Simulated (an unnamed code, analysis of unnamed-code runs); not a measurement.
# Calculated records

## A hop of Ba in BaMgF4 (Cmc2_1), charge −2

The cell holds 47 atoms: 7 Ba, 8 Mg and 32 F. Its edges and angles: a = 8.249 Å, b = 11.635 Å, c = 7.529 Å, α = 90.0°, β = 105.9°, γ = 90.0°. It derives from BaMgF4 (space group Cmc2_1). Nearest the centre at fractional (0.426, 0.423, 0.706): F11 at 1.77 Å, F20 at 1.84 Å, F21 at 2.04 Å, Ba1 at 2.08 Å, Mg16 at 2.82 Å, F33 at 3.24 Å, Mg4 at 3.28 Å, Mg26 at 3.28 Å. The cell carries charge −2.

```
method                                  : plane-wave PAW DFT, r2SCAN; relaxation of all atoms of a defect supercell at fixed charge in a uniform background (and 1 further level or step)
program                                 : unnamed code
settings of one run                     : cutoff 500 eV, 1×1×1 k-mesh, hop length ideal 4.12453 Å
cost                                    : 4 runs, 25 min in all on 4 threads of Arm Neoverse V1, shared host (the runs of this entry)
notes                                   : The cell carries charge −2 in a uniform background. One k-point samples the zone, so gaps and level spacings can miss the band edges. Limits: sampling at the zone centre alone can move energies of charged and open-shell states by tenths of an eV or more in cells of this size; periodic copies of the defect are only 7.5 Å apart; spin–orbit coupling, which can matter with heavy atoms, is left out.
barrier forward                         : 2.09 eV (in doubt, see below)
barrier backward                        : 2.09 eV
end less start                          : 0.00 eV
hop length                              : 4.12 Å
band iterations, as the log counts them : 16
```

The top of the band lies 2.09 eV above the start and 2.09 eV above the end, which are alike in energy and neighbours. In at least one step between neighbouring images a covalent bond changes partner or an atom goes far. The images sample such a step coarsely, so the top may lie higher.

[Logs are printed without paths, hosts, clocks, repeated set-up lines and the standing remarks that a program may print on its own settings, such as how far it seeks lower states.]

[Hosts, paths, dates, database ids (printed as entryN), source tags and the programs' standing remarks are cut or masked in the printed files.]
